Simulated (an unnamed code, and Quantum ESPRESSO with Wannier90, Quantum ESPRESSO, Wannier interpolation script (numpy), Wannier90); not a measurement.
**Fe4N in the unnamed code and in Quantum ESPRESSO with Wannier90**

Aim: run one cell of Fe4N through two programs and see how far the Hall conductivities agree.

Method: PBE, plane waves, spinors with spin–orbit coupling; Wannier interpolation, in the unnamed code, and Quantum ESPRESSO with Wannier90.

## (1) Starting point

Symmetry: Pm-3m, No. 221, cubic system. Conventional cell: a = 3.674 Å, b = 3.674 Å, c = 3.674 Å, α = 90.00°, β = 90.00°, γ = 90.00°. Fe has 2 N at 1.84 Å nearest. Fe has 12 Fe at 2.60 Å nearest. N has 6 Fe at 1.84 Å nearest. Farther neighbours and most contacts between anions are not listed.

The cell is taken from the Materials Project. The cell comes from a database of computed structures and need not be a phase that has been made.

## (2) SCF on spinors, the unnamed code

Without spin–orbit coupling the anomalous Hall conductivity of a collinear magnet vanishes, so the run uses two-component states. It also sets the energy scale for the windows of the Wannier step. With the coupling on, the direction of the moments lowers the symmetry and decides which components may be finite. A path through the zone is solved too, as a test for the model.

Starting order: parallel moments, majority spin along (0.00, 0.00, 1.00).

input.yaml

```yaml
crystal:
  lattice:
    - [3.673673, 0.0, 0.0]
    - [0.0, 3.673673, 0.0]
    - [0.0, 0.0, 3.673673]
  atoms:
    - { symbol: Fe, position: [0.0, 0.5, 0.5], spin: 2.8, spin_axis: [0.0, 0.0, 1.0] }
    - { symbol: Fe, position: [0.5, 0.5, 0.0], spin: 2.8, spin_axis: [0.0, 0.0, 1.0] }
    - { symbol: Fe, position: [0.5, 0.0, 0.5], spin: 2.8, spin_axis: [0.0, 0.0, 1.0] }
    - { symbol: Fe, position: [0.0, 0.0, 0.0], spin: 2.8, spin_axis: [0.0, 0.0, 1.0] }
    - { symbol: "N", position: [0.5, 0.5, 0.5] }
kpoints:
  mp_grid: { grid: [6, 6, 6] }
  band_path:
    path:
      - [0.0, 0.0, 0.0]
      - [0.0, 0.5, 0.0]
      - [0.5, 0.5, 0.0]
      - [0.0, 0.0, 0.0]
      - [0.5, 0.5, 0.5]
      - [0.0, 0.5, 0.0]
    npoints: 15
scf:
  occupations: { method: fermi_dirac, width: 0.05 }
  n_extra_bands: 45
  max_iter: 120
  lower_state_search: "off"
hamiltonian:
  xc: pbe
  pseudopotentials: { kind: nc_fr }
magnetization:
  noncollinear: true
  spin_orbit: true
basis:
  ecutwfc: 980.0
output:
  write_bands: true
  eigenvalues: true
checkpoint:
  write: ck
```

The run is started by

```sh
dft run input.yaml --threads 8 --pin off --max-ram 24576MiB --backend cpu --events-out ev --progress --plain --runs-dir out
```

Numbers of over 12 decimals in the logs are rounded to 6 here.

Output:

```text
Warning: basis.ecutwfc = 980 eV is below the records' recommended 1224.512381 eV, and the density's cutoff is lower with it unless basis.ecutrho_ratio is high enough to keep the records' density cutoff: compare with a run at a higher cutoff
scf.n_extra_bands = 45 over 69 filled bands (N_el = 69.0): the run solves 114 bands
Engine: dft, aarch64-unknown-linux-gnu
Pseudopotentials: kind: nc_fr
[...]
k-point 0: bands = [... 65 lower, 18.4841, 18.5404, 18.5605, 18.5908, 19.2763, 19.2785, 20.9062, 20.9202, ... 41 higher]
  k-point 1: bands = [... 65 lower, 18.3764, 18.4663, 18.6709, 18.7225, 19.2921, 19.3774, 20.7421, 20.7515, ... 41 higher]
  k-point 2: bands = [... 65 lower, 18.4010, 18.4556, 18.9946, 19.0492, 19.0771, 19.2825, 19.9042, 19.9542, ... 41 higher]
  k-point 39: bands = [... 65 lower, 18.3736, 18.3760, 18.4764, 18.4877, 18.5186, 18.8534, 18.8580, 20.6103, ... 41 higher]
[key lines of the parts left out:]
SCF converged after 15 iterations
Magnetization: |M| = 9.2901 μB,  M = (+0.0000, +0.0000, +9.2901) μB
Free energy (F): -13922.382387 eV
Fermi energy:    19.103819 eV
```

It took 80 s on 8 threads of Arm Neoverse V1, shared host; peak memory 2.6 GiB; 10 min of CPU time.

Read from the output:

- Fermi energy: 19.10 eV
- magnetization: 9.290 μB

The run ends ferromagnetic, in the typed pattern.

The cutoff lies under the one recommended for these potentials, to save time; total energies need not be converged at it.

## (3) The Wannier set

Hall sums need up to millions of k-points, far too many to solve directly. Wannier functions carry the Hamiltonian from a coarse mesh to any point. States in the frozen window are kept exactly on the mesh, and the wide outer window gives the s and p orbitals states to project on.

Trial orbitals: Fe 4s, Fe 4p, Fe 3d, N 2s and N 2p (80 spinor functions). The windows are counted from the Fermi energy of the run before: outer to 48.0 eV above it, frozen to 3.0 eV.

input.yaml, the sections that differ from step 2:

```yaml
kpoints:
  mp_grid: { grid: [6, 6, 6] }
checkpoint:
  read: ck
  post_process_only: true
output:
  wannier:
    kmesh: [4, 4, 4]
    projections:
      - { species: Fe, l: s, shell: 4 }
      - { species: Fe, l: p, shell: 4 }
      - { species: Fe, l: d, shell: 3 }
      - { species: "N", l: s, shell: 2 }
      - { species: "N", l: p, shell: 2 }
    seedname: w
    disentanglement:
      window: [0.55, 67.1]
      frozen_window: [0.55, 22.1]
      conv_tol: 1.0e-07
      mix: 0.5
    minimise: true
    stability_check: false
    conv_tol: 1.0e-05
    max_iter: 1500
    write_tb: true
    ahc: { kmesh: [12, 12, 12], sigma_tolerance_s_per_cm: 10.0 }
# crystal, scf, hamiltonian, magnetization, basis: as in step 2
```

Output:

```text
[...]
Fe: the file doesn't list 4p, so it is added from the neutral free atom
[...]
Crystal: 5 atoms, lattice volume = 49.579 Å³
Basis set: ecut = 980 eV, 3407 PW (Γ)
Bands: 114, of which v1, the nominal top of the filled ones, is band 69 counted from 1 (68 counted from 0)
Symmetry: 8 space group operations + 8 with time reversal
[...]
k-points: 40 of 216 (time reversal used)
[...]
k-point 1: bands = [... 65 lower, 18.3764, 18.4663, 18.6709, 18.7225, 19.2921, 19.3774, 20.7421, 20.7515, ... 41 higher]
  k-point 2: bands = [... 65 lower, 18.4010, 18.4556, 18.9946, 19.0492, 19.0771, 19.2825, 19.9042, 19.9542, ... 41 higher]
  k-point 39: bands = [... 65 lower, 18.3736, 18.3760, 18.4764, 18.4877, 18.5186, 18.8534, 18.8580, 20.6103, ... 41 higher]
Wannier search: line search 1 of at most 1500: gauge-dependent spread (as the search counts it) 31.3842011 Å², largest recent change 8.2e0 Å² against conv_tol 1.0e-5 Å², 0 stops escaped
[key lines of the parts left out:]
Magnetization: |M| = 9.2901 μB,  M = (+0.0000, +0.0000, +9.2901) μB
Free energy (F): -13922.382387 eV
Fermi energy:    19.103819 eV
```

Wall time 17 min (8 threads); peak memory 2.8 GiB; 2.3 h of CPU time.

This step gave:

| Item | Value |
| --- | --- |
| gauge-invariant spread | 42.97 Å² |
| total spread | 70.00 Å² |
| line searches of the spread | 50 |
| subspace iterations | 117 |

The run warns that some states missed the solver's threshold; the test on the path below shows whether that reached the model.

## (4) Interpolation on dense meshes

The Berry curvature peaks sharply where spin–orbit coupling splits states near the Fermi energy, so the sum is repeated on finer meshes, and a temperature smooths the occupation step.

A script picks the subspace from the projections, lowers the spread by a short descent, and takes spin and orbital operators from the orthonormalised projections. Pairs of states closer than 0.02 eV are damped in the spin and orbital sums (the key broadening serves the optics alone). Meshes are rounded to multiples of the Wannier mesh, and the results are averaged over the point group, which imposes its zeros and equalities. The tops of the windows are set anew from the energies on the Wannier mesh. The key l_leaves_out drops the listed p shells from the orbital operator. Vectors are given as (σ_yz, σ_zx, σ_xy). The axis is that of the majority spin, which the programs print as a positive magnetization (up less down electrons); the magnetic moment of electrons points against their spin, so papers that count along it give the other sign.

berry.in

```
seed = w
model = projections
fermi_energy = 19.10382
temperature = 300
threads = 8
electrons = 37
moments = -0.000 0.000 2.081  -0.000 -0.000 2.081  -0.000 -0.000 2.081  0.000 -0.000 2.829  -0.000 -0.000 0.855
meshes = 28 28 28  56 56 56  84 84 84
reduce_mesh = true
outer_window = 0.55 66.88
frozen_window = 0.55 22.10
subspace_iterations = 15
spread_steps = 150
start = atomic
l_leaves_out = 5 6 7 8  # p shells of the metals
broadening = 0.05
plane = -0.5 -0.0 -0.5  1 0 0  0 0 1
plane_points = 61
node_window = 0.2
node_mesh = 10
tight_binding_limit = true
bands_file = bands.tsv
path = 0 0 0  0 0.5 0  0.5 0.5 0  0 0 0  0.5 0.5 0.5  0 0.5 0
check_window = 1.5
```

The run is started by

```sh
python berry.py berry.in
```

Output:

```text
Wannier interpolation of Berry-phase quantities

 bands 178, functions 80, k-points 64 (4 4 4), neighbours 6
 states in the outer window: 139 to 145; frozen: 48 to 51
 subspace: Omega_I = 43.2820 A^2 after 15 iterations; least singular value of the projections 6.94e-02; spread descent 44 steps; share on the trial orbitals 0.9899
 total spread 70.9601 A^2
   n      centre (A)                     spread (A^2)
   1    0.0000    1.8368    1.8368     1.3751
   2    0.0000    1.8368    1.8368     1.4023
   3    1.8368    1.8368    0.0000     1.3568
   4    1.8368    1.8368    0.0000     1.3786
   5    1.8368    0.0000    1.8368     1.3751
   6    1.8368    0.0000    1.8368     1.4023
[...]
sums are averaged over 16 operations of the point group (8 with time reversal)
 Fermi level of the model for 37 electrons at 300 K: 19.1172 eV (+13 meV from the typed one)

 bands on the path within 1.5 eV of the Fermi level: miss against the run's own, r.m.s. 4.6 meV, largest 54 meV (2375 levels)
 model ready after 75 s

 anomalous Hall conductivity at the Fermi level (S/cm)
   mesh            T = 0: yz          zx          xy    |  T: yz          zx          xy       seconds   points summed
   28   28   28          0.0         0.0     -1390.7  |         0.0         0.0     -1177.4      57.1     21952
   56   56   56          0.0         0.0     -1483.3  |         0.0         0.0     -1412.5      48.1     18432
   84   84   84          0.0         0.0     -1371.4  |         0.0         0.0     -1349.3     120.0     46464
 mesh 28 28 28: spin Hall z:xy x:yz y:zx      -2.5     -86.8     -85.6; orbital    2338.7    2368.0    2377.0; Nernst   0.000   0.000  -2.579
 mesh 56 56 56: spin Hall z:xy x:yz y:zx      -0.8     -59.6     -93.7; orbital    2343.0    2364.2    2389.8; Nernst   0.000   0.000   1.886
 mesh 84 84 84: spin Hall z:xy x:yz y:zx      -3.8     -68.3     -97.0; orbital    2329.7    2345.2    2377.9; Nernst   0.000   0.000  -1.598
 without the off-diagonal position elements, mesh 56 56 56, at T:         0.0         0.0     -1412.4
 largest part removed by the averaging on the shifted mesh 28 28 28 (noise of model and mesh): ahc 37, shc 14, ohc 62

 at the Fermi level, T = 300 K: states below 37.000, density of states 6.843 /eV a cell
 anomalous Nernst conductivity yz zx xy (A/(m K)):     0.000     0.000    -1.598
 plasma energies xx yy zz (eV):    4.157    4.157    4.159
 spin moment of the model (muB):    0.000    0.000    9.355
 orbital moment about the atoms (muB):   0.0000   0.0000   0.2667
 spin Hall conductivity ((hbar/e) S/cm); rows current, columns field
   x         0.0        0.0        0.0
             0.0        0.0      -68.3
             0.0       97.0        0.0
   y         0.0        0.0       68.3
             0.0        0.0        0.0
           -97.0        0.0        0.0
   z         0.0       -3.8        0.0
             3.8        0.0        0.0
             0.0        0.0        0.0
 orbital (atom-centred) Hall conductivity ((hbar/e) S/cm); rows current, columns field
   x         0.0        0.0        0.0
             0.0        0.0     2345.2
             0.0    -2377.9        0.0
   y         0.0        0.0    -2345.2
             0.0        0.0        0.0
          2377.9        0.0        0.0
   z         0.0     2329.7        0.0
         -2329.7        0.0        0.0
             0.0        0.0        0.0
[...]
curvature map on 61 x 61 points: largest |Omega| x y z (A^2)     2161.7        0.0     3047.8

 touching points of neighbouring bands within 0.2 eV: 40 found (36 s; the search isn't exhaustive)
    k (fractional)              lower band  E-EF (eV)  Chern number
   0.0000   0.0000   0.0156       38       0.161 line or unresolved
  -0.2840   0.4088  -0.2783       38       0.024       +1
   0.4088  -0.2840  -0.2783       38       0.024       +1
   0.2866   0.2444  -0.0819       38       0.024 line or unresolved
   0.2444   0.2866  -0.0819       38       0.024 line or unresolved
  -0.1903  -0.1903   0.2245       36       0.061 line or unresolved
   0.2262   0.2262   0.2177       36       0.065 line or unresolved
  -0.1903   0.1903   0.2245       36       0.061 line or unresolved
   0.1903  -0.1903   0.2245       36       0.061 line or unresolved
  -0.2866   0.2444  -0.0819       38       0.024 line or unresolved
   0.2444  -0.2866  -0.0819       38       0.024 line or unresolved
  -0.2827  -0.2827   0.4084       38       0.026 line or unresolved
  -0.1707   0.4435  -0.1021       37       0.146 line or unresolved
   0.4435  -0.1707  -0.1021       37       0.146 line or unresolved
  -0.3880  -0.1898   0.0000       38       0.085 line or unresolved
  -0.1898  -0.3880   0.0000       38       0.085 line or unresolved
  -0.2874   0.3477   0.0000       37      -0.030 line or unresolved
   0.3477  -0.2874   0.0000       37      -0.030 line or unresolved
  -0.1584  -0.2737  -0.2056       37       0.058 line or unresolved
  -0.2737  -0.1584  -0.2056       37       0.058 line or unresolved
   0.1552   0.0000  -0.1615       38       0.168 line or unresolved
   0.0000   0.1552  -0.1615       38       0.168 line or unresolved
  -0.3876   0.2201   0.5000       37      -0.145 line or unresolved
   0.2201  -0.3876   0.5000       37      -0.145 line or unresolved
  -0.0002   0.0002   0.2394       38       0.180 line or unresolved
  -0.2895  -0.2897   0.0000       38      -0.005 line or unresolved
  -0.2791  -0.2925   0.5000       37      -0.104 line or unresolved
   0.0000   0.1552   0.1615       38       0.168 line or unresolved
   0.1553   0.0000   0.1615       38       0.168 line or unresolved
  -0.1754   0.4228   0.5000       37      -0.073 line or unresolved
   0.4228  -0.1755  -0.5000       37      -0.073 line or unresolved
   0.5000  -0.1559  -0.1188       37       0.190 line or unresolved
  -0.1559  -0.5000  -0.1188       37       0.190 line or unresolved
   0.2560  -0.1009  -0.2564       38       0.033 line or unresolved
  -0.1009   0.2560  -0.2565       38       0.033 line or unresolved
   0.1538  -0.1538  -0.2715       38       0.067 line or unresolved
  -0.1538   0.1538  -0.2715       38       0.067 line or unresolved
  -0.1009   0.2560   0.2565       38       0.033 line or unresolved
   0.2560  -0.1009   0.2564       38       0.033 line or unresolved
   0.3075   0.0000   0.3824       36      -0.086 line or unresolved

 done after 394 s
```

Wall time 6.6 min (8 threads); peak memory 1 GiB.

The model follows the run's bands within 1.5 eV of the Fermi energy to 4.6 meV r.m.s. and 54 meV at worst, inside the 50 and 400 meV that were set as limits.

On the meshes from coarse to fine the Hall conductivity along the spin axis at 300 K reads -1177, -1412 and -1349 S/cm. The last step changes it by about 5 %.

On the meshes from coarse to fine the spin Hall component z:xy at 300 K reads -2, -1 and -4 (hbar/e) S/cm. The value is small, and the last step changes it by about 3.

T = 300 K, mesh [84, 84, 84]. Anomalous Hall conductivity, xy against shift of the Fermi energy, zero at the neutral filling:

```csv
shift of the Fermi energy (eV),"anomalous Hall conductivity, xy (S/cm)"
-1.50,-343
-1.40,-1020
-1.30,-589
-1.20,-78.6
-1.10,41.4
-1.00,-132
-0.90,-553
-0.80,-523
-0.65,-796
-0.55,-375
-0.45,-239
-0.35,-267
-0.25,-515
-0.15,-1350
-0.05,-1491
0.00,-1349
0.05,-1262
0.15,-1019
0.25,-841
0.35,-715
0.45,-668
0.55,-767
0.65,-698
0.80,-581
0.90,-666
1.00,-522
1.10,-234
1.20,-191
1.30,-672
1.40,-931
1.50,-180
```

T = 300 K, mesh [84, 84, 84]. Table of spin Hall conductivity, z:xy by shift of the Fermi energy, zero at the neutral filling:

shift of the Fermi energy (eV), spin Hall conductivity, z:xy ((hbar/e) S/cm) and a bar from the least value:
```
    -1.50       -259 ####
    -1.35       -366 
    -1.20          9 ###############
    -1.05        134 ####################
    -0.95        387 ##############################
    -0.80        150 #####################
    -0.65        -87 ###########
    -0.50        -84 ###########
    -0.35         20 ###############
    -0.20       -102 ###########
    -0.05        -52 ############
     0.00         -4 ##############
     0.05        -66 ############
     0.20       -185 #######
     0.35       -191 #######
     0.50        -77 ############
     0.65       -116 ##########
     0.80       -172 ########
     0.95       -157 ########
     1.05        -33 #############
     1.20        -19 ##############
     1.35       -163 ########
     1.50        160 #####################
```

## (5) The state with spin–orbit coupling, Quantum ESPRESSO

The second program starts from the same cell and the same pattern of moments (typed as fractions of the valence charge, somewhat larger).

Starting order: parallel moments, majority spin along (0.00, 0.00, 1.00).

scf.in

```
&control
  calculation = 'scf', prefix = 'w', outdir = './tmp', pseudo_dir = './pseudo'
/
&system
  ibrav = 0, nat = 5, ntyp = 2
  ecutwfc = 77
  occupations = 'smearing', smearing = 'fd', degauss = 0.003675
  nbnd = 115
  noncolin = .true., lspinorb = .true.
  starting_magnetization(1) = 0.262, angle1(1) = 0.0000, angle2(1) = 0.0000
/
&electrons
  conv_thr = 1e-09, mixing_beta = 0.4, mixing_mode = 'plain', electron_maxstep = 100
/
CELL_PARAMETERS angstrom
 3.67367300 0.00000000 0.00000000
 0.00000000 3.67367300 0.00000000
 0.00000000 0.00000000 3.67367300
ATOMIC_SPECIES
 Fe 1.0 Fe.upf
 N 1.0 N.upf
ATOMIC_POSITIONS crystal
 Fe 0.00000000 0.50000000 0.50000000
 Fe 0.50000000 0.50000000 0.00000000
 Fe 0.50000000 0.00000000 0.50000000
 Fe 0.00000000 0.00000000 0.00000000
 N 0.50000000 0.50000000 0.50000000
K_POINTS automatic
 6 6 6 0 0 0
```

The run is started by

```sh
OMP_NUM_THREADS=1 mpirun -n 8 pw.x -nk 8 -in scf.in > scf.out
```

Output:

```text
[excerpt: banner, timings and solver notes left out]
Program PWSCF v.7.5 starts
     bravais-lattice index     =            0
     lattice parameter (alat)  =       6.9422  a.u.
     unit-cell volume          =     334.5785 (a.u.)^3
     number of atoms/cell      =            5
     number of atomic types    =            2
     number of electrons       =        69.00
     number of Kohn-Sham states=          115
[...]
Called by *egterg:
     Called by h_psi:
     General routines
     Parallel routines
=------------------------------------------------------------------------------=
   JOB DONE.
=------------------------------------------------------------------------------=
=------------------------------------------------------------------------------=
   JOB DONE.
=------------------------------------------------------------------------------=
[key lines of the parts left out:]
total magnetization       =    -0.00     0.00     9.30 Bohr mag/cell
!    total energy              =   -1023.31088673 Ry
the Fermi energy is    19.1060 ev
convergence has been achieved in  18 iterations
```

This step gave:

```
Fermi energy           : 19.11 eV
magnetization          : 0, 0, 9.3 μB
absolute magnetization : 9.68 μB
```

The run ends ferromagnetic, in the typed pattern.

[end of part 1 of 2]

[Logs and program files are shortened in this print: banners, set-up blocks, solver, clock and traceback lines can be left out without a mark of their own.]

[Logs are printed without paths, hosts, clocks, repeated set-up lines and the standing remarks that a program may print on its own settings, such as how far it seeks lower states.]

[Hosts, paths, dates, database ids (printed as entryN), source tags and the programs' standing remarks are cut or masked in the printed files.]

[Where a cell is said to come from a database of computed structures, the database is the Materials Project.]

[Lattice constants of own cells that a recipe calls measured were typed without a cited source.]
